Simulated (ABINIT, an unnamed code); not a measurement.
Two runs on MgH2 (P4_2/mnm).

The structure is tetragonal, space group P4_2/mnm (No. 136). The conventional cell has a = 4.517 Å, b = 4.517 Å, c = 3.020 Å, α = 90.00°, β = 90.00°, γ = 90.00°. Mg has 6 H at 1.95 Å nearest. Nearest to H lie 3 Mg at 1.95 Å. Farther neighbours are not listed.

```xyz
6
Lattice="4.5168 0.0000 0.0000 0.0000 4.5168 0.0000 0.0000 0.0000 3.0205" Properties=species:S:1:pos:R:3 pbc="T T T"
Mg    0.0000    0.0000    0.0000
Mg    2.2584    2.2584    1.5102
H     1.3821    1.3821    0.0000
H     0.8763    3.6405    1.5102
H     3.1347    3.1347    0.0000
H     3.6405    0.8763    1.5102
```

The cell and positions come from the Crystallography Open Database and are kept as given unless a step says otherwise.

The first (ABINIT, G0W0 on PBE, norm-conserving files, 4×4×4 mesh, 173 bands, screening to 176.9 eV, Godby-Needs plasmon pole) moved the gap on the mesh from 3.90 eV to 5.94 eV.

What gap does the second give (ABINIT, one-shot Hartree-Fock on PBE, norm-conserving files, 4×4×4 mesh, 16 bands, static)?

11.58 eV, that is +5.65 eV from the first. Without screening, exchange opens the gap far too much.

A denser mesh or path gives a starting gap of 3.76 eV: the GW mesh misses a band edge, so its gaps are not the fundamental one.

The 4×4×4 mesh is coarse for this cell, which bears on the long-range parts of exchange and screening.

Wall times in the study that this comes from, which may hold more runs than are used here (ABINIT, MgH2, 6 atoms, cutoff 38 Ha), all on 4 MPI ranks of Arm Neoverse V1, shared host:

| run | level | k-mesh | bands | screening cutoff | frequencies | wall time |
| --- | --- | --- | --- | --- | --- | --- |
| SCF | PBE | 4×4×6 | – | – | – | 14 s |
| states at fixed density | PBE | 4×4×4 | 415 | – | – | 6 min |
| screening | PBE | 4×4×4 | 173 | 6.5 Ha | plasmon pole | 3.9 min |
| G0W0 self-energy | PBE | 4×4×4 | 173 | 6.5 Ha | plasmon pole | 93 s |
| one-shot Hartree-Fock self-energy | Hartree-Fock on PBE | 4×4×4 | 16 | – | – | 3.1 s |

Each time is that of one step. Some steps read the files of earlier runs, which need not all be listed here.

[Paths, hosts, dates, memory and timing lines, banners, echoed tables and standing remarks are left out of the program output.]

[Logs are printed without paths, hosts, clocks, repeated set-up lines and the standing remarks that a program may print on its own settings, such as how far it seeks lower states.]

[Runs of the session that timed out or met a known fault of the program may be left out.]

[Hosts, paths, dates, database ids (printed as entryN), source tags and the programs' standing remarks are cut or masked in the printed files.]

[G0W0 gaps are taken among the corrected bands and points alone; a level outside them can change the order at an edge.]

[Where the unnamed code stands beside ABINIT at settings called matched, ABINIT's density can come from a denser mesh and the files from another edition; pairs whose starting gaps differed by over 0.03 eV were left out, so agreement reads better than it is.]
